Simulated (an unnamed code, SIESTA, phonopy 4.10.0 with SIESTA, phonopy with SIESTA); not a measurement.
## Si: vibrational entropy S against temperature, fitted and tested on a withheld row

The database entry behind the starting cell differs from later determinations by our own check (about 0.1 % short), so it need not match the best structure at ambient conditions.

System: Si, 2 Si in the cell, space group Fd-3m. Cell as run: a = 3.820, b = 3.820, c = 3.820 Å, angles 60.0, 60.0, 60.0°, 2 atoms.

Method: DFT LDA, numerical atomic orbitals (SZP), PseudoDojo norm-conserving pseudopotentials converted to PSML (phonopy 4.10.0 with SIESTA 5.4.2). Settings shared by all rows: grid guard on, SZP basis, cutoff 600 Ry, orbital energy shift 0.02 Ry, smearing width 0.01 eV, 6×6×6 k-mesh, 2×2×2 supercell, displacement 0.02 Å, n displaced cells 1. These are harmonic frequencies at zero temperature: anharmonic shifts and linewidths and thermal expansion are left out. The q mesh stands for a supercell only 7.6 Å across, so branches between the solved wavevectors are rough.

Harmonic thermodynamic functions per atom, summed by phonopy over a mesh off the zone centre; melting is ignored.

Results; the value marked ? is withheld:

```csv
temperature (K),vibrational entropy S (J/mol-atom/K)
0,0.00
50,3.11
100,7.67
200,15.64
300,22.62
400,28.48
500,?
600,37.55
700,41.17
800,44.34
900,47.18
1000,49.73
```

Q: What vibrational entropy S should the row at temperature = 500 K hold? Fit a suitable law to the other rows.

**Law.** At high temperature the harmonic entropy is S = 3R [ln(T/θ₀) + 1] + b/T², with kθ₀ the geometric mean of ħω, so S − 3R ln T is a straight line in 1/T² (3R = 24.943 J/(mol K), T in K). Only rows from 300 K up are used. In symbols, S − 3R ln T = c0 + c1 (10⁴/T²), with vibrational entropy S in J/mol-atom/K.

**Fit.** Least squares on 7 rows: the means are 0.0371096 for 10⁴/T² and -121.762 for S − 3R ln T; the sums about the means are Sxx = 0.00829651 and Sxy = 0.240354. So c1 = Sxy/Sxx = 28.9705 and c0 = -121.762 − c1 × 0.0371096 = -122.837.

```csv
temperature (K),10⁴/T²,S − 3R ln T,computed,fit,computed − fit
300,0.11111,-119.6517,22.62,22.654,-0.034
400,0.0625,-120.9675,28.48,28.421,0.059
600,0.027778,-122.0112,37.55,37.529,0.021
700,0.020408,-122.2362,41.17,41.160,0.010
800,0.015625,-122.3969,44.34,44.353,-0.013
900,0.012346,-122.4949,47.18,47.196,-0.016
1000,0.01,-122.5729,49.73,49.756,-0.026
```

The intercept is 3R (1 − ln θ₀), so θ₀ = exp(1 − c0/3R) = 374 K, or 260 cm⁻¹.

**Prediction.** At temperature = 500 K, 10⁴/T² = 0.04, the fit gives S − 3R ln T = -121.6782, so the law predicts 33.335 J/mol-atom/K. The computed value is 33.38 J/mol-atom/K, 0.045 above the prediction (0.1 % of it). The row lies between fitted rows, so this is an interpolation.

Run time: 61 s on 2 threads of Arm Neoverse N1, shared host (SIESTA, forces on displaced supercells, LDA, Si, 2 atoms in the unit cell, k-mesh 6×6×6, basis SZP, supercell 2×2×2).

[Host names and launcher messages were left out of these logs when they were recorded.]

[Logs are printed without paths, hosts, clocks, repeated set-up lines and the standing remarks that a program may print on its own settings, such as how far it seeks lower states.]

[Hosts, paths, dates, database ids (printed as entryN), source tags and the programs' standing remarks are cut or masked in the printed files.]
